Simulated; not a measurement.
**The substitutional impurity Y_Zr in ZrO2 (P2_1/c) at charge +1**

One charge state (+1) of a substitutional impurity in ZrO2 (P2_1/c), run in a cell of 96 host atoms with 1 Zr taken out and 1 Y put in.

Method: plane-wave PAW DFT, r2SCAN; relaxation and single points of a defect supercell at fixed charge in a uniform background.

## Step 1: Starting point

The cell holds 96 atoms: 31 Zr, 64 O and 1 Y. Cell: a = 10.304 Å, b = 10.454 Å, c = 10.658 Å, α = 90.0°, β = 99.4°, γ = 90.0°. It derives from ZrO2 (space group P2_1/c). Nearest the centre at fractional (0.638, 0.521, 0.605): Y88 at 0.00 Å, O90 at 2.05 Å, O24 at 2.07 Å, O68 at 2.15 Å, O77 at 2.16 Å, O91 at 2.17 Å, O93 at 2.26 Å, O58 at 2.27 Å. The cell carries charge +1.

Screening for the image-charge correction: ε∞ = principal values (4.99, 5.46, 5.48), ε0 = principal values (17.55, 22.75, 24.92), computed on the host (DFPT, PBEsol, on the r2SCAN cell), and a cell off the functional's own equilibrium shifts the ionic part.

The cell's shortest repeat is 10.3 Å.

The run is spin-polarised, with the moment locked to 2 μB.

## Step 2: Relaxing the atoms, r2SCAN

Each atom starts 0.05 Å or so off its site in a random direction. Forces are taken at one point at (¼, ¼, ¼). The cell holds 1 electron fewer than the neutral one, with a uniform background that keeps it neutral on the whole. The moment is locked at 2 μB to get this spin state; other moments, where tried, are runs of their own.

qp1_M2.relax/input.yaml

```yaml
crystal:
  lattice:
    - [5.15224356, 0.0, 0.00176417]
    - [0.0, 5.22701853, 0.0]
    - [-0.87177064, 0.0, 5.25741753]
  atoms:
    - { symbol: Zr, position: [0.7238563, 0.95788826, 0.79024022] }
    - { symbol: Zr, position: [0.7238563, 0.54211174, 0.29024022] }
    - { symbol: Zr, position: [0.2761437, 0.45788826, 0.70975978] }
    - { symbol: Zr, position: [0.2761437, 0.04211174, 0.20975978] }
    - { symbol: O, position: [0.06920479, 0.16631108, 0.84402479] }
    - { symbol: O, position: [0.06920479, 0.33368892, 0.34402479] }
    - { symbol: O, position: [0.55039684, 0.25737204, 0.0220931] }
    - { symbol: O, position: [0.44960316, 0.75737204, 0.4779069] }
    - { symbol: O, position: [0.55039684, 0.24262796, 0.5220931] }
    - { symbol: O, position: [0.44960316, 0.74262796, 0.9779069] }
    - { symbol: O, position: [0.93079521, 0.66631108, 0.65597521] }
    - { symbol: O, position: [0.93079521, 0.83368892, 0.15597521] }
  supercell: [2, 2, 2]
  defects: [{ substitution: { at: 87, symbol: "Y" } }]
total_charge: 1
basis:
  ecutwfc: 500
  xc_grid: 2
hamiltonian:
  xc: r2scan
  pseudopotentials: { kind: paw, paw: { folder: soft_1 } }
kpoints:
  mp_grid: { grid: [1, 1, 1], shift: [0.25, 0.25, 0.25] }
magnetization:
  spin_polarized: true
  initial_magnetization: 2
  spin_locking: { lock_magnetization: hard }
scf:
  occupations: { method: fixed }
  max_iter: 60
output:
  forces: true
  charged_corrections:
    epsilon: [[5.41, 0.0, 0.17], [0.0, 5.46, 0.0], [0.17, 0.0, 5.06]]
    static_epsilon: [[24.57, 0.0, 1.56], [0.0, 22.75, 0.0], [1.56, 0.0, 17.9]]
relax:
  f_tol: 0.02
  max_steps: 80
  random_displacement: { amplitude: 0.05, seed: 7605 }
checkpoint:
  write: "../qp1_M2.relax.run"
  compress: false
  write_wavefunctions: true
  write_every: 100000
```

Run with:

```sh
dft run input.yaml --threads 4 --pin off --max-ram 15073MiB --backend cpu --events-out ev --progress --plain --runs-dir out
```

Numbers of over 12 decimals in the logs are rounded to 6 here.

The program printed:

```text
[... repeated set-up lines and file paths are left out, and long positions are rounded to six places ...]
Warning: This run holds its total moment fixed (magnetization.spin_locking.lock_magnetization: hard) and mixes its density by anderson or broyden (scf.mixing.algorithm, typed or taken by auto). [...]
Engine: dft, aarch64-unknown-linux-gnu
Pseudopotentials: kind: paw
Pseudopotential: Zr, paw, valence charge 12, recommended cutoff 500 eV (meta_gga), soft_1/Zr.paw
Pseudopotential: O, paw, valence charge 6, recommended cutoff 500 eV (meta_gga), soft_1/O.paw
Pseudopotential: Y, paw, valence charge 11, recommended cutoff 500 eV (meta_gga), soft_1/Y.paw
Functional definition: r2SCAN
  parameter k0 = 0.174
  parameter k1 = 0.065
  parameter a1 = 4.9479
  exchange = r2scan_x(k0 = k0, k1 = k1, a1 = a1)
  correlation = r2scan_c
Crystal: 96 atoms, lattice volume = 1132.759 Å³
Basis set: ecut = 500 eV, 28759 PW (Γ), exchange–correlation on 160×160×160 points (8 copies of the dense FFT grid, shifted against one another)
Bands: 480, of which v1, the nominal top of the filled ones, is band 383 counted from 1 (382 counted from 0)
Symmetry: 1 space group operations
k-points: 1
Non-local potential: Zr, projectors of the file, l = 0: 3, l = 1: 2, l = 2: 2, l = 3: 1
Non-local potential: O, projectors of the file, l = 0: 2, l = 1: 2, l = 2: 1
Non-local potential: Y, projectors of the file, l = 0: 3, l = 1: 2, l = 2: 2, l = 3: 1
PAW form: soft (Blöchl's): semilocal exchange-correlation on the pseudo side does not see the compensation charge
PAW frozen core: Zr, regenerated for the run's functional (the file was generated under x = pbe(κ = 0.804, μ = 0.219515), c = pbe(β = 0.066725))
PAW frozen core: O, regenerated for the run's functional (the file was generated under x = pbe(κ = 0.804, μ = 0.219515), c = pbe(β = 0.066725))
PAW frozen core: Y, regenerated for the run's functional (the file was generated under x = pbe(κ = 0.804, μ = 0.219515), c = pbe(β = 0.066725))
PAW one-centre angular grid: Zr, 590 points (default); XC on 160 Gauss nodes
PAW one-centre angular grid: O, 302 points (default); XC on 160 Gauss nodes
PAW one-centre angular grid: Y, 590 points (default); XC on 160 Gauss nodes
Initial density: superposition of atomic densities (chi_scale 0.1, normalization cell, long waves kept (reshape's long-wave potential 0.05 eV rms))
Starting moments: Σ|m| = 2 μB on 96 of 96 sites
Initial wavefunctions: pseudopotential atomic-orbital guess
Functional: x = r2scan, c = r2scan; τ floored in thin density (d = 2e-4 eV/Å³)
SCF iter   1: F=—  HF=-170491.035852 eV  |F-HF|=—  |Δ(HF+E_count)|=         —  Δρ=3.28e-2 (↑3.19e-2 ↓3.28e-2)  dr2=4.89e1  dr2_τ=2.14e0  dr2_m=2.70e-1  M=2.000 μB ∫|m|=2.114 μB  β_m=1.20  ethr=3.10e-3  ⟨swp⟩=5.0  Hψ=2628  notcnv=0  defer=188
preconditioner: auto → Resta (q_TF=auto, 2.556 Å⁻¹)  ε∞=3.7  [insulator: Δε(μ)=0.146 eV  Ē_g=17.796 eV  n_scr=316 (ndim 8)  ℏωp=29.2 eV  f_vac=0.000  ε∞_Penn≈3.7]
spin=Collinear: Resta preconditioning applied to the charge; magnetization (m = ρ↑ − ρ↓) channel mixes plain (no charge-response kernel on spin).
SCF iter   2: F=—  HF=-170490.123233 eV  |F-HF|=—  |Δ(HF+E_count)|=   9.13e-1  Δρ=2.19e-2 (↑2.19e-2 ↓2.18e-2)  dr2=2.02e1  dr2_τ=2.85e-1  dr2_m=2.60e-2  M=2.000 μB ∫|m|=2.450 μB  β_m=1.20  ethr=3.10e-3  ⟨swp⟩=2.0  Hψ=1430  notcnv=0  defer=188  κ⁻¹=1.0e0(r=1)
SCF iter   3: F=—  HF=-170492.873740 eV  |F-HF|=—  |Δ(HF+E_count)|=    2.75e0  Δρ=1.39e-2 (↑1.34e-2 ↓1.39e-2)  dr2=6.64e0  dr2_τ=9.50e-2  dr2_m=2.36e-2  M=2.000 μB ∫|m|=2.573 μB  β_m=1.20  ethr=2.63e-3  ⟨swp⟩=3.0  Hψ=1483  notcnv=0  defer=189  κ⁻¹=1.2e-1(r=2)
SCF iter   4: F=—  HF=-170493.383391 eV  |F-HF|=—  |Δ(HF+E_count)|=   5.10e-1  Δρ=8.53e-3 (↑6.59e-3 ↓8.53e-3)  dr2=1.87e0  dr2_τ=4.17e-2  dr2_m=1.14e-1  M=2.000 μB ∫|m|=2.581 μB  β_m=1.20  ethr=8.67e-4  ⟨swp⟩=2.5  Hψ=1331  notcnv=0  defer=190  κ⁻¹=8.7e-2(r=3)
SCF iter   5: F=—  HF=-170493.470079 eV  |F-HF|=—  |Δ(HF+E_count)|=   8.67e-2  Δρ=4.12e-3 (↑3.45e-3 ↓4.12e-3)  dr2=5.90e-1  dr2_τ=8.64e-3  dr2_m=8.26e-3  M=2.000 μB ∫|m|=2.583 μB  β_m=1.20  ethr=2.45e-4  ⟨swp⟩=2.0  Hψ=1303  notcnv=0  defer=190  κ⁻¹=1.7e-2(r=4)
SCF iter   6: F=—  HF=-170493.488219 eV  |F-HF|=—  |Δ(HF+E_count)|=   1.81e-2  Δρ=5.50e-3 (↑1.58e-3 ↓5.50e-3)  dr2=6.56e-1  dr2_τ=1.06e-2  dr2_m=7.08e-2  M=2.000 μB ∫|m|=2.583 μB  β_m=1.20  ethr=7.70e-5  ⟨swp⟩=2.5  Hψ=1175  notcnv=0  defer=190  κ⁻¹=5.7e-3(r=5)
SCF iter   7: F=—  HF=-170493.477726 eV  |F-HF|=—  |Δ(HF+E_count)|=   1.05e-2  Δρ=2.00e-3 (↑1.43e-3 ↓2.00e-3)  dr2=8.90e-2  dr2_τ=2.24e-3  dr2_m=7.59e-3  M=2.000 μB ∫|m|=2.565 μB  β_m=1.20  ethr=7.70e-5  ⟨swp⟩=2.0  Hψ=778  notcnv=0  defer=190  κ⁻¹=3.6e-3(r=6)
SCF iter   8: F=—  HF=-170493.488165 eV  |F-HF|=—  |Δ(HF+E_count)|=   1.04e-2  Δρ=1.33e-3 (↑1.09e-3 ↓1.33e-3)  dr2=4.50e-2  dr2_τ=9.14e-4  dr2_m=1.82e-3  M=2.000 μB ∫|m|=2.567 μB  β_m=1.20  ethr=1.16e-5  ⟨swp⟩=2.5  Hψ=1113  notcnv=0  defer=190  κ⁻¹=8.1e-4(r=7)
SCF iter   9: F=—  HF=-170493.497990 eV  |F-HF|=—  |Δ(HF+E_count)|=   9.83e-3  Δρ=7.59e-4 (↑6.00e-4 ↓7.59e-4)  dr2=1.36e-2  dr2_τ=3.04e-4  dr2_m=7.13e-4  M=2.000 μB ∫|m|=2.563 μB  β_m=1.20  ethr=5.87e-6  ⟨swp⟩=2.0  Hψ=1230  notcnv=0  defer=190  κ⁻¹=4.7e-4(r=8)
SCF iter  10: F=—  HF=-170493.502439 eV  |F-HF|=—  |Δ(HF+E_count)|=   4.45e-3  Δρ=3.87e-4 (↑2.78e-4 ↓3.87e-4)  dr2=3.34e-3  dr2_τ=7.13e-5  dr2_m=1.70e-4  M=2.000 μB ∫|m|=2.559 μB  β_m=1.20  ethr=1.77e-6  ⟨swp⟩=2.5  Hψ=1322  notcnv=0  defer=190  κ⁻¹=2.3e-4(r=8)
SCF iter  11: F=—  HF=-170493.501423 eV  |F-HF|=—  |Δ(HF+E_count)|=   1.02e-3  Δρ=2.08e-4 (↑1.50e-4 ↓2.08e-4)  dr2=9.76e-4  dr2_τ=2.37e-5  dr2_m=5.65e-5  M=2.000 μB ∫|m|=2.558 μB  β_m=1.20  ethr=4.36e-7  ⟨swp⟩=2.5  Hψ=1475  notcnv=0  defer=187  κ⁻¹=1.4e-4(r=8)
SCF iter  12: F=—  HF=-170493.501569 eV  |F-HF|=—  |Δ(HF+E_count)|=   1.47e-4  Δρ=1.08e-4 (↑1.01e-4 ↓1.08e-4)  dr2=3.21e-4  dr2_τ=7.65e-6  dr2_m=7.86e-6  M=2.000 μB ∫|m|=2.557 μB  β_m=1.20  ethr=1.27e-7  ⟨swp⟩=2.0  Hψ=972  notcnv=0  defer=187  κ⁻¹=9.2e-5(r=8)
SCF iter  13: F=—  HF=-170493.501676 eV  |F-HF|=—  |Δ(HF+E_count)|=   1.07e-4  Δρ=6.30e-5 (↑5.68e-5 ↓6.30e-5)  dr2=1.05e-4  dr2_τ=2.75e-6  dr2_m=3.50e-6  M=2.000 μB ∫|m|=2.557 μB  β_m=1.20  ethr=4.19e-8  ⟨swp⟩=2.0  Hψ=1286  notcnv=0  defer=187  κ⁻¹=3.3e-5(r=8)
SCF iter  14: F=—  HF=-170493.501725 eV  |F-HF|=—  |Δ(HF+E_count)|=   4.88e-5  Δρ=3.18e-5 (↑2.47e-5 ↓3.18e-5)  dr2=2.38e-5  dr2_τ=6.31e-7  dr2_m=1.19e-6  M=2.000 μB ∫|m|=2.556 μB  β_m=1.20  ethr=1.37e-8  ⟨swp⟩=2.0  Hψ=1290  notcnv=0  defer=188  κ⁻¹=2.1e-5(r=8)
[...]
[... the SCF cycles and remarks between the steps are left out from here to the last step ...]
relax step   2: F+E_penalty+E_count = -170495.45503755 eV  Δ(F+E_penalty+E_count) = -1.953e0 eV  max|allowed force component| = 8.022e-1 eV/Å  Δτ_max = 0.1389 Å  (10 SCF iters, dr2 threshold 1.00e-4 eV, accepted)
relax step   3: F+E_penalty+E_count = -170496.16088744 eV  Δ(F+E_penalty+E_count) = -7.058e-1 eV  max|allowed force component| = 1.287e-1 eV/Å  Δτ_max = 0.0744 Å  (10 SCF iters, dr2 threshold 4.02e-5 eV, accepted)
relax step   4: F+E_penalty+E_count = -170496.17406807 eV  Δ(F+E_penalty+E_count) = -1.318e-2 eV  max|allowed force component| = 7.835e-2 eV/Å  Δτ_max = 0.0162 Å  (10 SCF iters, dr2 threshold 1.03e-6 eV, accepted)
relax step   5: F+E_penalty+E_count = -170496.17584003 eV  Δ(F+E_penalty+E_count) = -1.772e-3 eV  max|allowed force component| = 4.120e-2 eV/Å  Δτ_max = 0.0099 Å  (10 SCF iters, accepted)
relax step   6: F+E_penalty+E_count = -170496.17624701 eV  Δ(F+E_penalty+E_count) = -4.070e-4 eV  max|allowed force component| = 8.039e-3 eV/Å  Δτ_max = 0.0066 Å  (8 SCF iters, dr2 threshold 4.70e-7 eV, accepted)
iter 1 solved again at ethr=6.72e-12 eV; its pass at ethr=3.10e-3 eV (dr2=5.15e-8 eV) is discarded
SCF iter   1: F=—  HF=-170496.176247 eV  |F-HF|=—  |Δ(HF+E_count)|=         —  Δρ=1.51e-6 (↑1.27e-6 ↓1.51e-6)  dr2=5.14e-8  dr2_τ=1.40e-9  dr2_m=1.55e-9  M=2.000 μB ∫|m|=2.632 μB  β_m=1.20  ethr=6.72e-12  ⟨swp⟩=1.0  Hψ=2326  notcnv=0  defer=182
SCF iter   2: F=-170496.176247 eV  HF=-170496.176247 eV  |F-HF|=2.36e-8  |Δ(HF+E_count)|=   1.69e-8  Δρ=9.77e-7 (↑9.77e-7 ↓9.54e-7)  dr2=2.44e-8  dr2_τ=6.31e-10  dr2_m=1.16e-10  M=2.000 μB ∫|m|=2.632 μB  ethr=6.71e-12  ⟨swp⟩=1.5  Hψ=2040  notcnv=0
SCF 7 converged in 2 iterations: F = -170496.176247 eV  dr2 = 2.44e-8
relax step   7: F+E_penalty+E_count = -170496.17624702 eV  Δ(F+E_penalty+E_count) = -1.193e-8 eV  max|allowed force component| = 8.026e-3 eV/Å  Δτ_max = 0.0000 Å  (2 SCF iters, accepted)
NSCF: frozen V_eff on 1 k-points
the band table was solved once a step of the walk had ended and its energy, with any forces and stress, was formed, with the checks that follow a solve (4008 applications of the Hamiltonian). They found nothing against the state; [...]
iter 1 solved again at ethr=3.19e-12 eV; its pass at ethr=3.10e-3 eV (dr2=2.44e-8 eV) is discarded
SCF iter   1: F=—  HF=-170496.176247 eV  |F-HF|=—  |Δ(HF+E_count)|=         —  Δρ=9.76e-7 (↑9.76e-7 ↓9.53e-7)  dr2=2.43e-8  dr2_τ=6.31e-10  dr2_m=1.12e-10  M=2.000 μB ∫|m|=2.632 μB  β_m=1.20  ethr=3.19e-12  ⟨swp⟩=2.5  Hψ=3389  notcnv=0
SCF iter   2: F=-170496.176247 eV  HF=-170496.176247 eV  |F-HF|=1.47e-8  |Δ(HF+E_count)|=   1.07e-8  Δρ=7.38e-7 (↑7.27e-7 ↓7.38e-7)  dr2=1.51e-8  dr2_τ=3.41e-10  dr2_m=3.76e-11  M=2.000 μB ∫|m|=2.632 μB  ethr=3.18e-12  ⟨swp⟩=2.0  Hψ=1608  notcnv=0
SCF 8 converged in 2 iterations: F = -170496.176247 eV  dr2 = 1.51e-8
NSCF: frozen V_eff on 1 k-points
the band table was solved once a step of the walk had ended and its energy, with any forces and stress, was formed, with the checks that follow a solve (2670 applications of the Hamiltonian). They found nothing against the state; [...]
SCF converged after 2 iterations
Stability not checked: this state was not tested for a lower state beside it, because the mixer in use, unlike msr1, does not test its closes by its own steps (another_mixer; see scf.mixing.algorithm and scf.lower_state_search)
Magnetization: 2.0000 μB (384.0000 up, 382.0000 down)
Absolute magnetization: 2.6325 μB (∫|ρ↑−ρ↓|, with the PAW one-centre terms)
Spin contamination: 0.0074 ħ² per cell (⟨S²⟩ above its minimum at these occupations)
Per-site moments (μB) at R_I (Å): [(-0.00433782, 0.848229), (-0.0030459, 0.849121), (-0.00316214, 0.849611), [... 93 left out ...]
Free energy (F): -170496.176247 eV
Harris-Foulkes:  -170496.176247 eV  (|F-HF|=1.47e-8)
Internal energy: -170496.176247 eV  (E = F + TS)
E sigma→0 (E₀):  -170496.176247 eV
Fermi energy:    9.796288 (↑ 9.758086, ↓ 9.796288) eV
--- Per-component energies (eV) ---
  E_band       = -3630.252781
  E_kinetic    = 21026.449671
  E_local      = -39820.455651  (includes V_loc(G=0)·N_el)
  E_nonlocal   = 5548.814157
  E_hartree    = 13892.988759
  E_xc         = -9402.703696
  E_vxc        = -13130.047001  (∫ρ·V_xc dr)
  E_paw        = -105766.479769  (= ΣΔE_a)
  E_vpaw       = -5842.538432  (= ΣTr[D̂ρ^β])
  E_aug_tail   = 0.016997  (compensation charges beyond the density's cutoff)
  E_vtau       = 801.529495  (kinetic-family band-sum trace: ∫τ·v_τ [+ j·A + Jᵃ·Aᵃ] dr)
  E_ewald      = -55967.501534
  E_core_change = -7.305181  (= ΣΔE_core)
  E_smearing   = -0.000000  (= −TS)
  E_closure    = 0.000000  (closes the sum)
  E_deformation_potential = 20.144988  (in the stress; not in F)
  Σ components = -170496.176247   (vs F -170496.176247, Δ=0.00e0)
--- Forces (eV/Å), atoms counted from 1 ---
  atom   1  Zr    -0.00801382    -0.00045479    -0.00276205
  atom   2  Zr    -0.00177086    -0.00037319    -0.00270732
  [... 21 atoms left out ...]
  atom  24  O      0.00092271    -0.00135650     0.00071810
  [... 33 atoms left out ...]
  atom  58  O     -0.00275412    -0.00106843    -0.00246394
  [... 9 atoms left out ...]
  atom  68  O     -0.00361819    -0.00094816     0.00095720
  [... 8 atoms left out ...]
  atom  77  O     -0.00345473     0.00133662     0.00044009
  [... 9 atoms left out ...]
  atom  87  Zr     0.00152679    -0.00056636     0.00121800
  atom  88  Y     -0.00603058     0.00516886     0.00492071
  [... 1 atom left out ...]
  atom  90  O      0.00113100     0.00066894    -0.00024782
  atom  91  O     -0.00256853    -0.00064498    -0.00263700
  [... 1 atom left out ...]
  atom  93  O     -0.00146552     0.00116739     0.00013600
  [... 3 atoms left out ...]
  max |Σ_I F_I| component: 8.30e-4 eV/Å
--- Charged-cell corrections in eV (Makov–Payne, q = +1.000 e, ε = [[24.570, 0.000, 1.560], [0.000, 22.750, 0.000], [1.560, 0.000, 17.900]]) ---
  F (periodic)     = -170496.176247  (uncorrected; the corrections below are reported, never added to it)
  E_corr1          = +0.090423  (monopole, q²α_M/2ε̄L, of the cell on which ε is isotropic)
  F Makov-Payne    = -170496.085824  (F + E_corr1; no measured alignment; for a localised charge, not one spread in a band: unchecked)
  no potential alignment in this run, which stands beside a crystal: run the host's input off dft write-host-input, and read the two finished runs by dft place-levels (neither reads a slab, a wire or a sheet, whose cell leaves a vacuum)
--- Band table (eV) ---
  k-point 0 ↑: bands = ["-39.0183", "-39.0083", "-39.0054", "-39.0010", [... 472 left out ...] "17.5347", "17.5687", "17.6065", "17.6294"]
  k-point 0 ↓: bands = ["-39.0238", "-39.0136", "-39.0105", "-39.0062", [... 472 left out ...] "17.5408", "17.5749", "17.6149", "17.6361"]
--- Relaxed structure (7 steps of the walk, 7 accepted, 0 SCFs on fresh bases) ---
  F+E_penalty+E_count = -170496.17624702 eV   max|allowed force component| = 8.026e-3 eV/Å
  atoms:
    - { symbol: Zr, position: [0.359464, 0.478801, 0.394389] }
    - { symbol: Zr, position: [0.362177, 0.270849, 0.145438] }
    [... 21 atoms left out ...]
    - { symbol: O, position: [0.454525, 0.412391, 0.573161] }
    [... 33 atoms left out ...]
    - { symbol: O, position: [0.731349, 0.365125, 0.486896] }
    [... 9 atoms left out ...]
    - { symbol: O, position: [0.732693, 0.370959, 0.746506] }
    [... 8 atoms left out ...]
    - { symbol: O, position: [0.528524, 0.586459, 0.412785] }
    [... 9 atoms left out ...]
    - { symbol: Zr, position: [0.638564, 0.730307, 0.854633] }
    - { symbol: Y, position: [0.639342, 0.516689, 0.605378] }
    [... 1 atom left out ...]
    - { symbol: O, position: [0.532649, 0.675712, 0.675049] }
    - { symbol: O, position: [0.780691, 0.632631, 0.504676] }
    [... 1 atom left out ...]
    - { symbol: O, position: [0.780698, 0.625026, 0.765946] }
    [... 3 atoms left out ...]
```

Wall time 13 min (4 threads of Arm Neoverse V2, shared host); peak memory 7.7 GiB.

Relaxation path:

```tsv
step	energy less that of the first step (eV)	largest force component (eV/Å)
1	0.0000	2.7753
2	-1.9533	0.8022
3	-2.6592	0.1287
4	-2.6723	0.0783
5	-2.6741	0.0412
6	-2.6745	0.0080
7	-2.6745	0.0080
```

The atoms that moved most (Å, from the sites as typed, ahead of the random displacement):

```tsv
atom	dx	dy	dz	length
O68	0.066	-0.080	0.079	0.131
O24	-0.106	-0.046	-0.051	0.126
O77	-0.048	0.035	-0.097	0.114
O91	0.066	0.042	-0.067	0.103
O90	-0.027	0.093	0.032	0.102
O58	0.069	-0.064	-0.022	0.097
O93	0.046	0.039	0.051	0.079
O71	0.065	0.036	-0.003	0.075
```

The largest force component ends at 0.0080 eV/Å, within the tolerance of 0.02 eV/Å. The energy fell by 2.67 eV, counted from the randomly displaced start.

Neighbours of Y88 at the end:

```tsv
atom	distance (Å)
O24	2.173
O90	2.189
O68	2.244
O91	2.292
O77	2.299
O58	2.323
O93	2.349
Zr1	3.378
```

[end of part 1 of 2]

[Logs are printed without paths, hosts, clocks, repeated set-up lines and the standing remarks that a program may print on its own settings, such as how far it seeks lower states.]

[Hosts, paths, dates, database ids (printed as entryN), source tags and the programs' standing remarks are cut or masked in the printed files.]

[A defect's name tells the site on which it was built; relaxed atoms can leave that site.]

[For some hosts the program warned that the k-mesh of the response run may be too coarse for force constants and the static dielectric constant; such warnings are not shown here.]
